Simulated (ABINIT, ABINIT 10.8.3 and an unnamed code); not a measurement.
**Do two plane-wave codes agree on MgF2 (Sellaite)?**

Aim: repeat a many-body step on MgF2 (Sellaite) in a second program.

Calculated with ABINIT 10.8.3 and the unnamed code; PBEsol and many-body steps on it, plane waves.

This is a report of a sequence of runs, with most program output left out.

## Step 1: Starting point

Symmetry: P4_2/mnm, No. 136, tetragonal system. The conventional cell has a = 4.625 Å, b = 4.625 Å, c = 3.052 Å, α = 90.00°, β = 90.00°, γ = 90.00°. Nearest to Mg lie 6 F at 1.98 to 2.00 Å. Nearest to F lie 3 Mg at 1.98 to 2.00 Å. Farther neighbours and most contacts between anions are not listed.

The cell and positions come from the Crystallography Open Database and are kept as given unless a step says otherwise.

## Step 2: Empty states on the mesh, 2×2×4 mesh, 138 bands

This step: ABINIT 10.8.3; DFT, PBEsol, plane waves, norm-conserving pseudopotentials.

The sums over transitions need many empty states on a uniform mesh; this step solves for them.

Contents of run.abi:

```
acell 3*1.0 Angstrom
rprim 
  4.625000000000 0.000000000000 0.000000000000
  0.000000000000 4.625000000000 0.000000000000
  0.000000000000 0.000000000000 3.052000000000
ntypat 2
znucl 12 9
natom 6
typat 1 1 2 2 2 2
xred 
  0.000000000000 0.000000000000 0.000000000000
  0.500000000000 0.500000000000 0.500000000000
  0.303000000000 0.303000000000 0.000000000000
  0.197000000000 0.803000000000 0.500000000000
  0.697000000000 0.697000000000 0.000000000000
  0.803000000000 0.197000000000 0.500000000000
pp_dirpath "pseudos"
pseudos "Mg.upf, F.upf"
ecut 38
ngkpt 2 2 4
nshiftk 1
shiftk 0 0 0
kptopt 1
chksymbreak 0
irdden 1
istwfk *1
nband 138
prtvol 0
optdriver 6
gwr_task "HDIAGO"
paral_kgb 0
occopt 1
indata_prefix "in"
outdata_prefix "out"
tmpdata_prefix "tmp"
```

Command:

```sh
OMP_NUM_THREADS=1 mpirun -n 4 abinit run.abi > log
```

This step gave:

```
gap                                                           : 6.970 eV
k of the valence top                                          : 0, 0, 0
k of the conduction bottom                                    : 0, 0, 0
least direct gap                                              : 6.970 eV
k points computed                                             : 9
lowest point of the top converged band, above the valence top : 76.0978 eV
```

On this mesh the gap is 6.970 eV.

The density comes from a self-consistent run that is not shown.

## Step 3: Screening, 2×2×4 mesh, 67 bands, screening to 114.3 eV

The RPA dielectric matrix is built and inverted for each q.

This step: RPA screening on PBEsol, plane waves, norm-conserving pseudopotentials.

run.abi, as its differences from that of step 2:

```diff
@@ -24,10 +24,11 @@
 chksymbreak 0
-irdden 1
 istwfk *1
-nband 138
-prtvol 0
-optdriver 6
-gwr_task "HDIAGO"
-paral_kgb 0
 occopt 1
+irdwfk 1
+optdriver 3
+nband 67
+ecuteps 4.2
+inclvkb 2
+awtr 1
+symchi 1
 indata_prefix "in"
```

Numbers from this step:

- ε∞ with local fields, on this mesh, along the program's q direction: 1.949
- the same without local fields: 2.027
- plasma frequency: 31.84 eV
- plane waves in the screening matrix: 181

Local fields lower ε∞ by 4 %. On a Γ-centred mesh this coarse the value itself is usually too large, while a short band sum pulls it down.

## Step 4: ABINIT, norm-conserving, Godby-Needs plasmon pole

The self-energy is evaluated for the states that the input lists, and the levels follow from it, in one-shot runs by the linearised quasiparticle equation.

This step: G0W0 on PBEsol, plane waves, norm-conserving pseudopotentials.

run.abi, as its differences from that of step 3:

```diff
@@ -27,8 +27,15 @@
 irdwfk 1
-optdriver 3
+optdriver 4
 nband 67
+gwcalctyp 0
+ecutsigx 38
+symsigma 1
+nkptgw 1
+kptgw 
+  0.0000000000 0.0000000000 0.0000000000
+bdgw 
+  22 27
 ecuteps 4.2
-inclvkb 2
-awtr 1
-symchi 1
+irdscr 1
+ppmodel 1
 indata_prefix "in"
```

This step gave:

| Quantity | Value |
| --- | --- |
| G0W0 gap on the points computed | 11.37 eV |
| starting gap on the mesh | 6.970 eV |
| k of the valence top | 0, 0, 0 |
| k of the conduction bottom | 0, 0, 0 |
| Z at the valence top | 0.833 |
| Z at the conduction bottom | 0.9 |
| least direct G0W0 gap on the computed points | 11.37 eV |

The gap on the mesh goes from 6.97 eV to 11.37 eV, a correction of +4.40 eV.

## Step 5: Screening, 2×2×4 mesh, 67 bands, screening to 114.3 eV

This step: RPA screening on PBEsol, plane waves, norm-conserving pseudopotentials.

run.abi, as its differences from that of step 4:

```diff
@@ -27,15 +27,14 @@
 irdwfk 1
-optdriver 4
+optdriver 3
 nband 67
-gwcalctyp 0
-ecutsigx 38
-symsigma 1
-nkptgw 1
-kptgw 
-  0.0000000000 0.0000000000 0.0000000000
-bdgw 
-  22 27
 ecuteps 4.2
-irdscr 1
-ppmodel 1
+inclvkb 2
+awtr 1
+symchi 1
+gwcalctyp 2
+nfreqre 16
+freqremax 40 eV
+nfreqim 8
+spmeth 1
+nomegasf 120
 indata_prefix "in"
```

Numbers from this step:

```
ε∞ with local fields, on this mesh, along the program's q direction : 1.950
the same without local fields                                       : 2.028
plasma frequency                                                    : 31.84 eV
plane waves in the screening matrix                                 : 181
```

## Step 6: ABINIT, norm-conserving, contour deformation

This step: G0W0 on PBEsol, plane waves, norm-conserving pseudopotentials.

run.abi, as its differences from that of step 5:

```diff
@@ -27,14 +27,14 @@
 irdwfk 1
-optdriver 3
+optdriver 4
 nband 67
+gwcalctyp 2
+ecutsigx 38
+symsigma 1
+nkptgw 1
+kptgw 
+  0.0000000000 0.0000000000 0.0000000000
+bdgw 
+  22 27
 ecuteps 4.2
-inclvkb 2
-awtr 1
-symchi 1
-gwcalctyp 2
-nfreqre 16
-freqremax 40 eV
-nfreqim 8
-spmeth 1
-nomegasf 120
+irdscr 1
 indata_prefix "in"
```

This step gave:

* G0W0 gap on the points computed: 11.35 eV
* starting gap on the mesh: 6.970 eV
* k of the valence top: 0, 0, 0
* k of the conduction bottom: 0, 0, 0
* Z at the valence top: 0.82
* Z at the conduction bottom: 0.895
* least direct G0W0 gap on the computed points: 11.35 eV

Against G0W0 in ABINIT (2×2×4 mesh, 67 bands, screening to 114.3 eV, Godby-Needs plasmon pole), the gap moves by −0.025 eV.

## Step 7: unnamed code, norm-conserving, Godby-Needs plasmon pole

This step: unnamed code; G0W0 on PBEsol, plane waves, norm-conserving pseudopotentials.

Now the one-shot GW correction: screening in the RPA, then the self-energy of the levels asked for.

Contents of input.yaml:

```yaml
crystal:
  lattice:
    - [4.625, 0.0, 0.0]
    - [0.0, 4.625, 0.0]
    - [0.0, 0.0, 3.052]
  atoms:
    - { symbol: Mg, position: [0.0, 0.0, 0.0] }
    - { symbol: Mg, position: [0.5, 0.5, 0.5] }
    - { symbol: F, position: [0.303, 0.303, 0.0] }
    - { symbol: F, position: [0.197, 0.803, 0.5] }
    - { symbol: F, position: [0.697, 0.697, 0.0] }
    - { symbol: F, position: [0.803, 0.197, 0.5] }
kpoints:
  mp_grid: { grid: [2, 2, 4] }
hamiltonian:
  xc: pbesol
  pseudopotentials: { kind: nc, accuracy: standard }
scf:
  occupations: { method: fixed }
gw:
  n_empty_bands: 43
  ecut_chi: 114.29
  qp_bands: [v2, c2]
  qp_kpoints: [[0.0, 0.0, 0.0]]
  screening: { model: godby_needs }
  pair_densities: pseudo
  plasmon_pole_fit_frequency: 31.8401
basis:
  ecutwfc: 1034.03
```

Command:

```sh
dft run input.yaml --threads 4 --pin off --max-ram 5529MiB --backend cpu --events-out ev --progress --plain --runs-dir out
```

It took 8.1 s on 4 threads; peak memory 0.46 GiB.

Numbers from this step:

* G0W0 gap on the points computed: 11.43 eV
* starting gap on the mesh: 6.969 eV
* Z at the valence top: 0.8306
* Z at the conduction bottom: 0.8981
* k of the valence top: 0, 0, 0
* k of the conduction bottom: 0, 0, 0
* gap by the linearised equation: 11.48 eV

Against G0W0 in ABINIT (2×2×4 mesh, 67 bands, screening to 114.3 eV, Godby-Needs plasmon pole), the gap moves by +0.062 eV.

## Step 8: unnamed code, PAW, contour deformation

This step: G0W0 on PBEsol, plane waves, PAW.

input.yaml, as its differences from that of step 7:

```diff
@@ -16,3 +16,2 @@
   xc: pbesol
-  pseudopotentials: { kind: nc, accuracy: standard }
 scf:
@@ -24,6 +23,2 @@
   qp_kpoints: [[0.0, 0.0, 0.0]]
-  screening: { model: godby_needs }
-  pair_densities: pseudo
-  plasmon_pole_fit_frequency: 31.8401
-basis:
-  ecutwfc: 1034.03
+  screening: { model: contour_deformation }
```

The job ended after 4 s (4 threads; peak memory 0.33 GiB; 13 s of CPU time).

Numbers from this step:

| Property | Result |
| --- | --- |
| G0W0 gap on the points computed | 11.36 eV |
| starting gap on the mesh | 6.952 eV |
| Z at the valence top | 0.8145 |
| Z at the conduction bottom | 0.8915 |
| k of the valence top | 0, 0, 0 |
| k of the conduction bottom | 0, 0, 0 |
| gap by the linearised equation | 11.43 eV |

Against G0W0 in ABINIT (2×2×4 mesh, 67 bands, screening to 114.3 eV, contour deformation), the gap moves by +0.019 eV.

## Step 9: unnamed code, norm-conserving, contour deformation

This step: G0W0 on PBEsol, plane waves, norm-conserving pseudopotentials.

input.yaml, as its differences from that of step 8:

```diff
@@ -16,2 +16,3 @@
   xc: pbesol
+  pseudopotentials: { kind: nc, accuracy: standard }
 scf:
@@ -24 +25,4 @@
   screening: { model: contour_deformation }
+  pair_densities: pseudo
+basis:
+  ecutwfc: 1034.03
```

Wall time 8.5 s (4 threads); peak memory 0.46 GiB.

This step gave:

```yaml
g0w0_gap_on_the_points_computed: 11.38 eV
starting_gap_on_the_mesh: 6.969 eV
k_of_the_valence_top: 0, 0, 0
k_of_the_conduction_bottom: 0, 0, 0
gap_by_the_linearised_equation: 11.45 eV
```

Against G0W0 in ABINIT (2×2×4 mesh, 67 bands, screening to 114.3 eV, contour deformation), the gap moves by +0.033 eV.

## Step 10: The runs together

Times are wall times on the hardware named with each run, good to a factor of about two.

| run | mesh | bands | screening cutoff (eV) | DFT gap (eV) | gap on the mesh (eV) | direct (eV) | ε∞ used | time |
| --- | --- | --- | --- | --- | --- | --- | --- | --- |
| ABINIT, norm-conserving, Godby-Needs plasmon pole | 2×2×4 | 67 | 114.3 | 6.970 | 11.370 | 11.370 | 1.95 | - |
| ABINIT, norm-conserving, contour deformation | 2×2×4 | 67 | 114.3 | 6.970 | 11.345 | 11.345 | 1.95 | - |
| unnamed code, norm-conserving, Godby-Needs plasmon pole | 2×2×4 | 67 | 114.29 | 6.969 | 11.432 | - | 1.95 | 8.1 s |
| unnamed code, PAW, contour deformation | 2×2×4 | 67 | 114.29 | 6.952 | 11.364 | - | 1.95 | 4 s |
| unnamed code, norm-conserving, contour deformation | 2×2×4 | 67 | 114.29 | 6.969 | 11.378 | - | 1.95 | 8.5 s |

## Step 11: Summary of results

| Item | Value |
| --- | --- |
| ABINIT, norm-conserving, Godby-Needs plasmon pole | 11.370 eV |
| ABINIT, norm-conserving, contour deformation | 11.345 eV |
| unnamed code, norm-conserving, Godby-Needs plasmon pole | 11.432 eV |
| unnamed code, PAW, contour deformation | 11.364 eV |
| unnamed code, norm-conserving, contour deformation | 11.378 eV |
| known limits | not at the basis limit; coarse k mesh |

unnamed code, norm-conserving, Godby-Needs plasmon pole lies +0.062 eV from ABINIT, norm-conserving, Godby-Needs plasmon pole; the starts differ by −0.001 eV and the shifts by +0.063 eV. The unnamed code solves the quasiparticle equation for its root while ABINIT linearises it; linearised, the unnamed code gives 11.478 eV, +0.108 eV from ABINIT. The unnamed code, PAW, contour deformation lies +0.019 eV from ABINIT, norm-conserving, contour deformation; the starts differ by −0.019 eV and the shifts by +0.038 eV. The unnamed code solves the quasiparticle equation for its root while ABINIT linearises it; linearised, the unnamed code gives 11.432 eV, +0.087 eV from ABINIT. The unnamed code, norm-conserving, contour deformation lies +0.033 eV from ABINIT, norm-conserving, contour deformation; the starts differ by −0.001 eV and the shifts by +0.034 eV. The unnamed code solves the quasiparticle equation for its root while ABINIT linearises it; linearised, the unnamed code gives 11.449 eV, +0.104 eV from ABINIT. Rows with PAW differ in potentials and in the treatment of core-valence exchange; only pairs with norm-conserving files and the same frequency model test the programs themselves. The unnamed code builds its density on the GW mesh itself and its time holds the whole chain; ABINIT read a density from a denser mesh. Bands and cutoff are finite, so the gap is not at the basis limit. The miss can reach some tenths of an eV and take either sign; the mesh is an error of its own. In the G0W0 runs levels were corrected at 1 k point alone, so a gap called «on the mesh» is the least over those, and an edge elsewhere would be missed. The 2×2×4 mesh is coarse for this cell (its supercell is 9 Å along the shortest edge). The RPA ε∞ on it, from the PBEsol start, is 1.94 and 1.96; such meshes misread the long-range screening, most where the gap is narrow.

[Paths, hosts, dates, memory and timing lines, banners, echoed tables and standing remarks are left out of the program output.]

[Logs are printed without paths, hosts, clocks, repeated set-up lines and the standing remarks that a program may print on its own settings, such as how far it seeks lower states.]

[Runs of the session that timed out or met a known fault of the program may be left out.]

[Hosts, paths, dates, database ids (printed as entryN), source tags and the programs' standing remarks are cut or masked in the printed files.]

[G0W0 gaps are taken among the corrected bands and points alone; a level outside them can change the order at an edge.]

[Where the unnamed code stands beside ABINIT at settings called matched, ABINIT's density can come from a denser mesh and the files from another edition; pairs whose starting gaps differed by over 0.03 eV were left out, so agreement reads better than it is.]
